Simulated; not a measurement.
# Bands by layer and vacuum level of the (100) face of CsCl-type AlCo (slab Al4Co3), part 3 of 4

How far below the vacuum do the levels of the (100) face of CsCl-type AlCo (slab Al4Co3) lie, and where along the normal do they sit?

DFT, LDA, plane-wave PAW, default files, scalar-relativistic.

So far, work function, upper face (eV): step 3 (relaxation) 3.86.

### 4. Bands by layer (continued)

Peaks of A(k,E) at the labelled points: for each region the eleven nearest the zero at most, each over 6 % of that point's highest, and the highest may be left out; weight and spread sum the levels within three half widths or 0.3 eV, so near peaks share levels. Peaks of the spectral function, the first 40 of 99 rows:

| point | weight on | E (eV) | A (1/eV) | weight near the peak | rms spread of levels (eV) |
| --- | --- | --- | --- | --- | --- |
| M | total | -3.46 | 11.25 | 4 | 0.069 |
| M | total | -2.86 | 16.83 | 6 | 0.076 |
| M | total | -2.4 | 17.03 | 5 | 0.111 |
| M | total | -2.06 | 5.595 | 1 | 0 |
| M | total | -1.74 | 4.875 | 1 | 0 |
| M | total | -0.92 | 6.386 | 6 | 0.105 |
| M | total | -0.64 | 25.15 | 8 | 0.104 |
| M | total | -0.12 | 13.57 | 4 | 0.066 |
| M | total | 0.9 | 13.04 | 4 | 0.04 |
| M | total | 2.5 | 20.72 | 12 | 0.135 |
| M | total | 2.6 | 20.8 | 12 | 0.135 |
| M | top | -3.46 | 3.696 | 1.375 | 0.069 |
| M | top | -2.86 | 5.347 | 1.85 | 0.066 |
| M | top | -2.4 | 5.314 | 1.408 | 0.088 |
| M | top | -2.06 | 2.092 | 0.397 | 0 |
| M | top | -1.74 | 1.828 | 0.386 | 0 |
| M | top | -0.92 | 1.876 | 2.111 | 0.093 |
| M | top | -0.64 | 8.7 | 2.662 | 0.093 |
| M | top | -0.12 | 4.214 | 0.996 | 0.009 |
| M | top | 0.9 | 3.34 | 1.018 | 0.04 |
| M | top | 2.5 | 7.442 | 4.468 | 0.13 |
| M | top | 2.62 | 8.185 | 4.468 | 0.13 |
| M | middle | -2.86 | 5.944 | 2.228 | 0.089 |
| M | middle | -2.7 | 4.486 | 2.968 | 0.185 |
| M | middle | -2.4 | 6.065 | 2.074 | 0.129 |
| M | middle | -2.08 | 1.251 | 0.17 | 0 |
| M | middle | -1.74 | 1.048 | 0.19 | 0 |
| M | middle | -0.92 | 2.56 | 1.688 | 0.126 |
| M | middle | -0.62 | 7.349 | 2.048 | 0.035 |
| M | middle | -0.26 | 5.432 | 2.003 | 0.074 |
| M | middle | -0.14 | 5.176 | 2.003 | 0.074 |
| M | middle | 0.9 | 6.188 | 1.911 | 0.04 |
| M | middle | 2.5 | 5.583 | 2.936 | 0.131 |
| Γ | total | -2.6 | 5.709 | 3 | 0.111 |
| Γ | total | -1.72 | 11.77 | 6 | 0.084 |
| Γ | total | -1.56 | 18.62 | 8 | 0.151 |
| Γ | total | -1.32 | 12.62 | 10 | 0.205 |
| Γ | total | -1.1 | 20.28 | 10 | 0.164 |
| Γ | total | -0.98 | 15.88 | 9 | 0.133 |
| Γ | total | -0.82 | 15.33 | 10 | 0.157 |

The DOS has structure finer than the step of the table below, so its rows give means over 0.5 eV, whole bins alone (the curve runs from -12.9 to 3.23 eV). Peaks (eV: height): total -2.77: 9.07, -1.48: 14.4, 0.33: 6.05; Co 3d -2.77: 6.37, -1.48: 13.2, 0.23: 3.59; Al 3p -8.68: 0.591, -2.88: 2.49, 0.42: 2.01, 2.42: 0.980; Al 3s -8.68: 0.507, -6.67: 0.980, -6.08: 0.854, -5.28: 0.857; Co 4s -10.07: 0.272, -9.38: 0.280, -8.68: 0.334, -7.97: 0.267.

* holds the states left over by the projection beside any projected weight of its own. DOS against E, zero at the Fermi level; means over each step; values in states/eV/cell:

| E (eV) | total | Co 3d | Al 3p | Al 3s | Co 4s | Co 4p* |
| --- | --- | --- | --- | --- | --- | --- |
| -12.0 | 0 | 0 | 0 | 0 | 0 | 0 |
| -11.5 | 0.00135 | 0 | 9.2e-5 | 5.4e-4 | 7.1e-4 | 1.8e-6 |
| -11.0 | 0.179 | 1.1e-4 | 0.0197 | 0.0697 | 0.0886 | 3.4e-4 |
| -10.5 | 0.372 | 6.4e-4 | 0.0775 | 0.136 | 0.156 | 0.00133 |
| -10.0 | 0.678 | 0.00283 | 0.195 | 0.238 | 0.239 | 0.00357 |
| -9.5 | 0.721 | 0.00554 | 0.259 | 0.240 | 0.210 | 0.00545 |
| -9.0 | 0.677 | 0.00946 | 0.266 | 0.227 | 0.168 | 0.00607 |
| -8.5 | 1.15 | 0.0232 | 0.469 | 0.397 | 0.251 | 0.0116 |
| -8.0 | 1.12 | 0.0383 | 0.492 | 0.371 | 0.203 | 0.0134 |
| -7.5 | 1.20 | 0.0602 | 0.525 | 0.417 | 0.183 | 0.0164 |
| -7.0 | 1.45 | 0.0925 | 0.544 | 0.657 | 0.137 | 0.0238 |
| -6.5 | 1.93 | 0.204 | 0.727 | 0.828 | 0.134 | 0.0322 |
| -6.0 | 1.98 | 0.380 | 0.721 | 0.749 | 0.0963 | 0.0308 |
| -5.5 | 2.54 | 0.750 | 0.835 | 0.808 | 0.114 | 0.0339 |
| -5.0 | 2.56 | 0.887 | 0.878 | 0.658 | 0.110 | 0.0321 |
| -4.5 | 2.47 | 0.957 | 0.938 | 0.397 | 0.140 | 0.0339 |
| -4.0 | 3.30 | 1.54 | 1.17 | 0.312 | 0.215 | 0.0548 |
| -3.5 | 6.02 | 3.68 | 1.80 | 0.259 | 0.174 | 0.106 |
| -3.0 | 8.27 | 5.66 | 2.28 | 0.0940 | 0.0608 | 0.184 |
| -2.5 | 6.68 | 4.88 | 1.58 | 0.0294 | 0.0274 | 0.152 |
| -2.0 | 8.57 | 7.52 | 0.722 | 0.0278 | 0.124 | 0.172 |
| -1.5 | 13.4 | 12.3 | 0.708 | 0.0548 | 0.137 | 0.231 |
| -1.0 | 8.22 | 7.32 | 0.594 | 0.0418 | 0.0647 | 0.197 |
| -0.5 | 2.43 | 1.69 | 0.549 | 0.0518 | 0.0483 | 0.0919 |
| 0.0 | 4.90 | 3.07 | 1.37 | 0.233 | 0.129 | 0.0962 |
| 0.5 | 5.00 | 2.40 | 1.89 | 0.428 | 0.140 | 0.136 |
| 1.0 | 3.11 | 1.05 | 1.46 | 0.357 | 0.0814 | 0.155 |
| 1.5 | 2.65 | 0.708 | 1.40 | 0.310 | 0.0565 | 0.179 |
| 2.0 | 1.65 | 0.332 | 0.899 | 0.209 | 0.0310 | 0.179 |
| 2.5 | 1.62 | 0.244 | 0.760 | 0.320 | 0.103 | 0.192 |

This run's widths, added to any smearing of the DOS itself: Gaussian 0.35 eV, Lorentzian 0.05 eV plus 0.08 an eV of depth. Table of intensity by binding energy, zero at the Fermi level; values in % of the maximum within 13 eV:

| binding energy (eV) | 21.2 eV | 100 eV | 600 eV | 1486.7 eV | 5414.7 eV |
| --- | --- | --- | --- | --- | --- |
| -1.0 | 0.948 | 0.902 | 0.911 | 0.971 | 1.49 |
| -0.5 | 1.66 | 1.60 | 1.61 | 1.70 | 2.44 |
| 0.0 | 15.3 | 14.7 | 14.7 | 15.6 | 23.6 |
| 0.5 | 21.2 | 20.6 | 20.7 | 21.4 | 27.0 |
| 1.0 | 65.7 | 64.9 | 65.5 | 65.7 | 65.7 |
| 1.5 | 99.0 | 99.1 | 99.0 | 99.0 | 99.6 |
| 2.0 | 66.2 | 66.4 | 66.0 | 66.3 | 70.0 |
| 2.5 | 46.8 | 46.4 | 46.1 | 46.5 | 48.4 |
| 3.0 | 47.9 | 47.0 | 46.6 | 47.8 | 55.9 |
| 3.5 | 34.2 | 32.5 | 32.5 | 35.1 | 58.9 |
| 4.0 | 19.6 | 17.2 | 17.7 | 21.2 | 53.0 |
| 4.5 | 14.2 | 11.2 | 11.9 | 15.8 | 49.2 |
| 5.0 | 13.6 | 9.51 | 10.4 | 15.3 | 55.4 |
| 5.5 | 12.5 | 7.82 | 8.93 | 14.4 | 59.4 |
| 6.0 | 10.0 | 5.34 | 6.49 | 11.9 | 56.7 |
| 6.5 | 8.46 | 3.73 | 4.94 | 10.5 | 57.1 |
| 7.0 | 6.67 | 2.61 | 3.68 | 8.68 | 51.6 |
| 7.5 | 5.04 | 1.90 | 2.78 | 6.96 | 44.5 |
| 8.0 | 4.20 | 1.50 | 2.29 | 6.11 | 41.5 |
| 8.5 | 3.67 | 1.22 | 1.98 | 5.59 | 39.9 |
| 9.0 | 2.98 | 0.950 | 1.61 | 4.72 | 34.9 |
| 9.5 | 2.50 | 0.764 | 1.35 | 4.15 | 31.8 |
| 10.0 | 2.10 | 0.617 | 1.14 | 3.62 | 28.5 |
| 10.5 | 1.55 | 0.457 | 0.860 | 2.74 | 21.9 |
| 11.0 | 0.977 | 0.313 | 0.563 | 1.72 | 13.6 |
| 11.5 | - | 0.211 | 0.334 | 0.908 | 6.71 |
| 12.0 | - | 0.159 | 0.227 | 0.545 | 3.71 |
| 12.5 | - | 0.130 | 0.175 | 0.384 | 2.44 |

Maxima picked by a test of local sharpness, so broad peaks and shoulders can be missing; peaks within 0.45 eV of a curve's cut are left out. Valence peaks, by row:

| photon energy (eV) | binding energy (eV) | height (% of the maximum within 13 eV) | main shell | its share (%) |
| --- | --- | --- | --- | --- |
| 21.2 | 2.8 | 49.86 | Co 3d | 93.63 |
| 21.2 | 1.45 | 100 | Co 3d | 97.73 |
| 21.2 | 0.2 | 22.14 | Co 3d | 90.9 |
| 100 | 2.8 | 49.2 | Co 3d | 96.89 |
| 100 | 1.45 | 100 | Co 3d | 99.32 |
| 100 | 0.25 | 21.39 | Co 3d | 96.41 |
| 600 | 2.8 | 48.81 | Co 3d | 96.85 |
| 600 | 1.45 | 100 | Co 3d | 99.03 |
| 600 | 0.25 | 21.35 | Co 3d | 95.64 |
| 1487 | 2.8 | 49.53 | Co 3d | 93.71 |
| 1487 | 1.45 | 100 | Co 3d | 97.32 |
| 1487 | 0.2 | 22.49 | Co 3d | 88.94 |
| 5415 | 6.55 | 57.21 | Al 3s | 72.06 |
| 5415 | 5.4 | 59.56 | Al 3s | 70.01 |
| 5415 | 3.4 | 59.15 | Co 3d | 47.51 |
| 5415 | 1.45 | 100 | Co 3d | 81.36 |
| 5415 | 0.2 | 32.8 | Co 3d | 50.96 |

From the Fermi level. The planar mean, electrostatic potential by z:

| z (Å) | planar mean, electrostatic potential (eV) |
| --- | --- |
| 0 | 3.84 |
| 1 | 3.84 |
| 2 | 3.84 |
| 3 | 3.82 |
| 4 | 3.69 |
| 5 | 2.60 |
| 6 | -4.77 |
| 7 | -7.66 |
| 8 | -13.2 |
| 9 | -6.05 |
| 10 | -7.23 |
| 11 | -12.0 |
| 12 | -5.99 |
| 13 | -7.73 |
| 14 | -11.9 |
| 15 | -6.26 |
| 16 | 0.619 |
| 17 | 3.45 |
| 18 | 3.80 |
| 19 | 3.84 |
| 20 | 3.84 |
| 21 | 3.84 |

The intensity has structure finer than the step of the table below, so its rows give means over 0.5 eV, whole bins alone (the curve runs from -12.9 to 1.43 eV). Peaks (eV: height): Al K-beta -2.98: 100.0; Al K-beta, E along x -2.88: 109; Al K-beta, E along y -2.88: 109; Al K-beta, E along z -3.08: 83.5, -0.17: 56.4; Al L2,3 -5.47: 99.9, -0.07: 19.6.

Shapes are the site's partial DOS without matrix elements, which overweights lines from ligand s bands. Table of intensity by emission energy less the core level's binding energy, zero at the Fermi level; means over each step; values in % of the unpolarised maximum:

| emission energy less the core level's binding energy (eV) | Al K-beta | Al K-beta, E along x | Al K-beta, E along y | Al K-beta, E along z | Al L2,3 | Co L-alpha |
| --- | --- | --- | --- | --- | --- | --- |
| -12.5 | 1.67 | 1.71 | 1.71 | 1.58 | 2.28 | 0.284 |
| -12.0 | 2.17 | 2.21 | 2.21 | 2.09 | 3.36 | 0.319 |
| -11.5 | 3.05 | 3.07 | 3.07 | 2.99 | 5.86 | 0.360 |
| -11.0 | 4.65 | 4.66 | 4.66 | 4.65 | 11.6 | 0.413 |
| -10.5 | 7.27 | 7.25 | 7.25 | 7.30 | 19.2 | 0.482 |
| -10.0 | 10.6 | 10.7 | 10.7 | 10.5 | 26.3 | 0.574 |
| -9.5 | 14.2 | 14.5 | 14.5 | 13.6 | 31.2 | 0.698 |
| -9.0 | 18.0 | 18.3 | 18.3 | 17.5 | 37.2 | 0.872 |
| -8.5 | 22.1 | 22.3 | 22.3 | 21.7 | 45.6 | 1.12 |
| -8.0 | 25.6 | 26.3 | 26.3 | 24.3 | 51.1 | 1.46 |
| -7.5 | 28.9 | 30.2 | 30.2 | 26.3 | 61.1 | 1.96 |
| -7.0 | 32.7 | 34.6 | 34.6 | 29.0 | 82.2 | 2.76 |
| -6.5 | 37.1 | 40.0 | 40.0 | 31.4 | 97.4 | 4.07 |
| -6.0 | 40.8 | 44.4 | 44.4 | 33.7 | 97.0 | 6.06 |
| -5.5 | 45.0 | 48.1 | 48.1 | 38.7 | 98.6 | 8.76 |
| -5.0 | 49.4 | 51.2 | 51.2 | 45.8 | 84.7 | 11.4 |
| -4.5 | 55.7 | 58.4 | 58.4 | 50.3 | 59.7 | 14.9 |
| -4.0 | 68.0 | 72.5 | 72.5 | 58.8 | 46.7 | 22.6 |
| -3.5 | 87.1 | 92.9 | 92.9 | 75.4 | 36.5 | 37.1 |
| -3.0 | 98.3 | 107 | 107 | 80.3 | 18.5 | 51.2 |
| -2.5 | 80.8 | 93.9 | 93.9 | 54.4 | 8.62 | 57.7 |
| -2.0 | 53.8 | 61.9 | 61.9 | 37.4 | 6.80 | 76.4 |
| -1.5 | 43.8 | 46.0 | 46.0 | 39.3 | 8.91 | 96.9 |
| -1.0 | 37.2 | 38.0 | 38.0 | 35.3 | 7.38 | 71.4 |
| -0.5 | 34.6 | 28.7 | 28.7 | 44.5 | 8.87 | 34.1 |
| 0.0 | 28.0 | 18.1 | 18.1 | 41.2 | 12.0 | 18.9 |
| 0.5 | 8.69 | 6.63 | 6.63 | 10.9 | 1.02 | 6.97 |
| 1.0 | 4.22 | 3.79 | 3.79 | 4.65 | 0.791 | 3.70 |

Shapes are the site's partial DOS without matrix elements, which overweights lines from ligand s bands. Emission peaks, by row:

| line | energy (eV) | height (%) |
| --- | --- | --- |
| Al K-beta | -3 | 100 |
| Al K-beta | -0.25 | 37.51 |
| Al K-beta, E along x | -2.9 | 109.4 |
| Al K-beta, E along y | -2.9 | 109.4 |
| Al K-beta, E along z | -3.1 | 83.66 |
| Al K-beta, E along z | -1.45 | 40.18 |
| Al K-beta, E along z | -0.2 | 57.05 |
| Al L2,3 | -6.55 | 98.46 |
| Al L2,3 | -6.05 | 97.41 |
| Al L2,3 | -5.45 | 100 |
| Al L2,3 | -1.45 | 9.36 |
| Al L2,3 | -0.1 | 20.51 |
| Co L-alpha | -1.45 | 100 |

Broadened DOS, unweighted empty DOS against E, zero at the Fermi level; read off at these points:

| E (eV) | broadened DOS, unweighted empty DOS (states/eV/cell) |
| --- | --- |
| -0.93 | 6.0e-5 |
| -0.72 | 0.00235 |
| -0.62 | 0.0110 |
| -0.42 | 0.136 |
| -0.23 | 0.815 |
| -0.12 | 1.55 |
| -0.03 | 2.51 |
| 0.07 | 3.53 |
| 0.28 | 4.92 |
| 0.38 | 5.07 |
| 0.57 | 4.57 |
| 0.78 | 3.77 |
| 0.88 | 3.45 |
| 1.07 | 3.10 |
| 1.27 | 2.95 |
| 1.38 | 2.83 |
| 1.57 | 2.45 |
| 1.77 | 2.03 |
| 1.88 | 1.87 |
| 2.08 | 1.66 |
| 2.27 | 1.62 |
| 2.38 | 1.62 |
| 2.58 | 1.60 |

The spectra weight each projected shell by its atomic cross section (Dirac–Hartree–Slater) and angular factor, for linear light with the analyser at 0° from the polarisation. Broadening, on top of any smearing of the DOS itself: a Gaussian of 0.35 eV and a Lorentzian of 0.05 eV plus 0.08 times the binding energy (full widths), Fermi edge at 300 K. Each atom is damped by exp[−depth/(λ cos θ)], θ = 0° from the normal, λ from the universal curve. Curves are cut 10 eV under the photon energy, above any shell that the free atom's threshold puts out of reach, or at the lower edge of the window: 11.2 eV at 21.2 eV, 12.9 eV at 100 eV, 12.9 eV at 600 eV, 12.9 eV at 1486.7 eV and 12.9 eV at 5414.7 eV. A star in tables and legends marks shells that hold the states left over by the projection (1.6 % of the filled ones), a stand-in for orbitals that the files don't project on. Dipole terms alone, which is rough above 3 keV; no background, satellites or final-state effects.

Share of each shell in the spectrum's area (%), by photon energy:

| shell | 21.2 eV | 100 eV | 600 eV | 1486.7 eV | 5414.7 eV |
| --- | --- | --- | --- | --- | --- |
| Al 3s | 10.2 | 1.7 | 4.1 | 12.2 | 37.6 |
| Al 3p | 2.8 | 2.5 | 1.9 | 2.1 | 1.4 |
| Co 4s | 1.2 | 0.3 | 1.3 | 5.2 | 27.9 |
| Co 3d | 84.6 | 95.4 | 92.6 | 79.9 | 32.1 |

Cross sections used, in Mb an electron:

| shell | 21.2 eV | 100 eV | 600 eV | 1486.7 eV | 5414.7 eV |
| --- | --- | --- | --- | --- | --- |
| Al 3s | 0.15 | 0.053 | 0.0025 | 3.5e-4 | 1.3e-5 |
| Al 3p | 0.070 | 0.040 | 6.3e-4 | 4.0e-5 | 4.4e-7 |
| Co 4s | 0.043 | 0.026 | 0.0018 | 3.4e-4 | 2.2e-5 |
| Co 3d | 0.70 | 0.79 | 0.011 | 5.2e-4 | 3.3e-6 |

Regions along c: top from 12.9 to 18.9 Å, middle from 8.7 to 12.7 Å.

States with weight above 0.08 nearest the zero at Γ of the zone, within the window kept, -8.0 to 3.5 eV (levels that the program groups as degenerate share a row):

| E (eV) | weight, total | weight, top | weight, middle | spin |
| --- | --- | --- | --- | --- |
| -0.96 | 2.00 | 0.43 | 1.14 | down |
| -0.83 | 1.00 | 0.47 | 0.06 | down |
| -0.82 | 1.00 | 0.50 | 0.00 | down |
| -0.76 | 1.00 | 0.01 | 0.99 | up |
| -0.66 | 1.00 | 0.03 | 0.95 | down |
| -0.50 | 1.00 | 0.40 | 0.19 | up |
| -0.42 | 1.00 | 0.47 | 0.06 | up |
| -0.20 | 1.00 | 0.41 | 0.16 | down |
| -0.17 | 1.00 | 0.47 | 0.04 | down |
| 0.93 | 1.00 | 0.26 | 0.45 | up |

The largest force component on a free atom is 0.027 eV/Å, so the atoms are at rest for these settings too. At the Fermi level the DOS is 4.97 states/eV a cell, and on the broadened curves Co 3d holds 63 % of the total there.

The run (SCF, states at listed k-points, fields at the nuclei and DOS, LDA, spin-polarised, Al4Co3, 7 atoms, k-mesh 14×14×1, cutoff 420 eV) took 91 s on 2 threads of Arm Neoverse V1, shared host.

[end of part 3 of 4]

[Hosts, paths, dates, database ids (printed as entryN), source tags and the programs' standing remarks are cut or masked in the printed files.]

[Maps of the electrostatic potential energy from the program leave out the sawtooth potential of an applied field or a dipole correction, so their vacuum need not be flat; work functions include it.]
